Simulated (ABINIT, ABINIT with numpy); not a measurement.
# Zero-point renormalisation of the gap of KF (Carobbiite) by perturbation theory, part 2 of 2

How far do phonons shift the band edges of KF (Carobbiite), and how fast does the sum over wavevectors converge?

ABINIT 10.8.3; DFT LDA, scalar-relativistic, plane waves, PseudoDojo norm-conserving pseudopotentials.

So far. Step 11 (The electron–phonon self-energy, k-mesh 32×32×32, fine …): On the mass shell the zero-point shift moves by +3 meV from the mesh before. The relaxed cell has a = 5.158 Å (conventional setting).

### 12. Self-energy on 32×32×32, no Fröhlich term, k-mesh 32×32×32, fine mesh 32×32×32

Contents of eph_q32-nofrohl.abi:

```
# electron-phonon self-energy
optdriver 7
eph_task 4
getddb_filepath "merged_DDB"
getdvdb_filepath "merged_DVDB"
getwfk_filepath "nscf32_18o_WFK"
getpot_filepath "gso_POT"
ddb_ngqpt 4 4 4
eph_ngqpt_fine 32 32 32
eph_stern 1
eph_intmeth 1
zcut 0.01 eV
tmesh 0.0 100.0 9
gw_qprange 0
symsigma 1
eph_frohl_ntheta 0
nfreqsp 241
freqspmax 2.4 eV
prtphdos 0
mixprec 1
boxcutmin 1.1
tolwfr 1.0d-14

# basis, mesh and filling
ecut 42.0
ngkpt 32 32 32
nshiftk 1
shiftk 0.0 0.0 0.0
istwfk *1
occopt 1
nband 18
nstep 100
diemac 9.0
prtebands 0
prtgsr 0

# cell and atoms
acell 6.892769031 6.892769031 6.892769031
rprim 
    -0.7071067812 0.0 0.7071067812
    0.0 0.7071067812 0.7071067812
    -0.7071067812 0.7071067812 0.0
ntypat 2
znucl 19 9
natom 2
typat 1 2
xred 
    0.0 0.0 0.0
    0.5 0.5 0.5
pp_dirpath "./pseudo"
pseudos "K.upf, F.upf"
```

Run with:

```console
> OMP_NUM_THREADS=1 mpirun -n 4 abinit eph_q32-nofrohl.abi > eph_q32-nofrohl.log
```

It took 2.2 min on 4 MPI ranks of Arm Neoverse V1, shared host; peak memory 0.49 GiB; 9 min of CPU time.

Numbers from this step:

- zero-point shift, linearised: -145 meV
- zero-point shift on the mass shell: -499 meV
- valence shift: 368 meV, on the mass shell, 0 K
- conduction shift: -131 meV, on the mass shell, 0 K
- gap shift at 300 K: -759 meV

Bands 1 to 8 are filled; E_QP and Z are left blank where the level sits near a pole and the linearised equation fails. Self energy, by row:

```csv
T (K),k1,k2,k3,band,E_KS (eV),E_QP (eV),E_QP - E_KS (eV),Re Sigma(E_KS) (eV),Im Sigma(E_KS) (eV),Z,Fan-Migdal (eV),Debye-Waller (eV)
0,0,0,0,6,0.335,-,-,0.368,-0.046,-,-9.8,10.17
0,0,0,0,7,0.335,-,-,0.368,-0.046,-,-9.8,10.17
0,0,0,0,8,0.335,-,-,0.368,-0.046,-,-9.8,10.17
0,0,0,0,9,6.731,6.654,-0.077,-0.131,-0.007,0.587,-0.416,0.285
300,0,0,0,6,0.335,-,-,0.557,-0.203,-,-31.37,31.93
300,0,0,0,7,0.335,-,-,0.557,-0.203,-,-31.37,31.93
300,0,0,0,8,0.335,-,-,0.557,-0.203,-,-31.37,31.93
300,0,0,0,9,6.731,-,-,-0.202,-0.059,-,-1.327,1.125
600,0,0,0,6,0.335,-,-,0.894,-0.532,-,-60.8,61.69
600,0,0,0,7,0.335,-,-,0.894,-0.532,-,-60.8,61.69
600,0,0,0,8,0.335,-,-,0.894,-0.532,-,-60.8,61.69
600,0,0,0,9,6.731,-,-,-0.331,-0.175,-,-2.534,2.203
```

Non-adiabatic Allen-Heine-Cardona theory, fixed cell. Table of shift of the fundamental gap, on the mass shell by temperature:

```csv
temperature (K),"shift of the fundamental gap, on the mass shell (meV)"
0,-499
100,-522
200,-622
300,-759
400,-909
500,-1066
600,-1225
700,-1386
800,-1548
```

This run: without the analytic Froehlich term at the zone centre.

The two runs compared:

```csv
quantity,this run,reference run on the same mesh,difference
zero-point shift on the mass shell (meV),-499,-599,100
"valence shift (meV, on the mass shell, 0 K)",368,418,-50
"conduction shift (meV, on the mass shell, 0 K)",-131,-181,50
gap shift at 300 K (meV),-759,-860,101
```

One result that differs is the conduction shift, -131 meV, on the mass shell, 0 K against -181 meV, on the mass shell, 0 K.

### 13. Convergence with the mesh

This step: DFT LDA, scalar-relativistic, plane waves, PseudoDojo norm-conserving pseudopotentials (ABINIT with numpy post-processing).

Hardware: a CPU of Arm Neoverse V1, shared host.

Fundamental gap on each mesh; potentials interpolated from the coarse mesh. Series, by row:

```csv
mesh of the sum,Kohn-Sham gap (eV),"zero-point shift, linearised quasiparticle equation (meV)",zero-point shift on the mass shell (meV),the same without the Froehlich term at the zone centre (meV),shift at 300 K on the mass shell (meV),CPU time with the phonons (s)
4x4x4,6.396,-690,-998,-190,-1227,17300
8x8x8,6.396,-392,-705,-301,-967,17370
16x16x16,6.396,-254,-614,-413,-897,17694
24x24x24,6.396,-207,-602,-467,-913,18440
32x32x32,6.396,-184,-599,-499,-860,19687
```

### 14. Self-energy on 4×4×4, another DDB mesh typed

In this try the input is made faulty on purpose, to show what that does.

This step: DFT LDA, scalar-relativistic, plane waves, PseudoDojo norm-conserving pseudopotentials (ABINIT 10.8.3).

eph_q4-badq.abi, as its differences from eph_q32-nofrohl.abi of step 12:

```diff
@@ -5,6 +5,6 @@
 getdvdb_filepath "merged_DVDB"
-getwfk_filepath "nscf32_18o_WFK"
+getwfk_filepath "nscf4_18o_WFK"
 getpot_filepath "gso_POT"
-ddb_ngqpt 4 4 4
-eph_ngqpt_fine 32 32 32
+ddb_ngqpt 5 5 5
+eph_ngqpt_fine 4 4 4
 eph_stern 1
@@ -15,3 +15,3 @@
 symsigma 1
-eph_frohl_ntheta 0
+eph_frohl_ntheta 12
 nfreqsp 241
@@ -25,3 +25,3 @@
 ecut 42.0
-ngkpt 32 32 32
+ngkpt 4 4 4
 nshiftk 1
```

Run with:

```console
> OMP_NUM_THREADS=1 mpirun -n 4 abinit eph_q4-badq.abi > eph_q4-badq.log
```

The job ended after 0.77 s (4 MPI ranks; peak memory 0.06 GiB).

The input was rejected at the start.

The program's message: “Information is missing in the DDB file. The dynamical matrix with iqpt= 2 cannot be built, since no block with qpt: 2.000000E-01 0.000000E+00 0.000000E+00 has been found. Action: add the required bloc …”

The change that led to it: ddb_ngqpt = [5, 5, 5].

### 15. Summary of results

```yaml
kohn_sham_gap: 6.40 eV
zero_point_shift_of_the_gap_4x4x4_wavevectors: -998 meV on the mass shell, -690 meV linearised
zero_point_shift_of_the_gap_8x8x8_wavevectors: -705 meV on the mass shell, -392 meV linearised
zero_point_shift_of_the_gap_16x16x16_wavevectors: -614 meV on the mass shell, -254 meV linearised
zero_point_shift_of_the_gap_24x24x24_wavevectors: -602 meV on the mass shell, -207 meV linearised
zero_point_shift_of_the_gap_32x32x32_wavevectors: -599 meV on the mass shell, -184 meV linearised
shift_at_300_k_densest_mesh: -860 meV
```

What this shows: Zero-point motion shifts the gap of KF (Carobbiite) by -599 meV on the densest mesh, 9 % of the Kohn–Sham gap, and heating to 300 K adds -261 meV. The cell is of space group Fm-3m. On the densest mesh the valence top moves by +418 meV and the conduction bottom by -181 meV at 0 K. The last refinement of the mesh changed the shift by +3 meV, which is small against the shift. A quasiparticle weight far from one shows that the linearised equation is unreliable here; the on-shell value is the steadier one. The Fröhlich pole makes the plain sum converge as a + b/N at large N. The last two meshes, N = 24 and 32, extrapolate to a = -595 meV, against -599 meV with the analytic term on the densest mesh; coarser meshes do not yet follow the law. Without the analytic Fröhlich term at the zone centre the densest mesh gives -499 meV against -599 meV with it. The difference is the size of the analytic term on this mesh. Thermal expansion and anharmonic terms are left out, and cutoffs and meshes are modest. On the mass shell means the self-energy taken at the Kohn–Sham level; linearised means that value times the weight Z.

[Launcher and loader lines and one remark on files are left out of these logs.]

[Logs are printed without paths, hosts, clocks, repeated set-up lines and the standing remarks that a program may print on its own settings, such as how far it seeks lower states.]

[Hosts, paths, dates, database ids (printed as entryN), source tags and the programs' standing remarks are cut or masked in the printed files.]
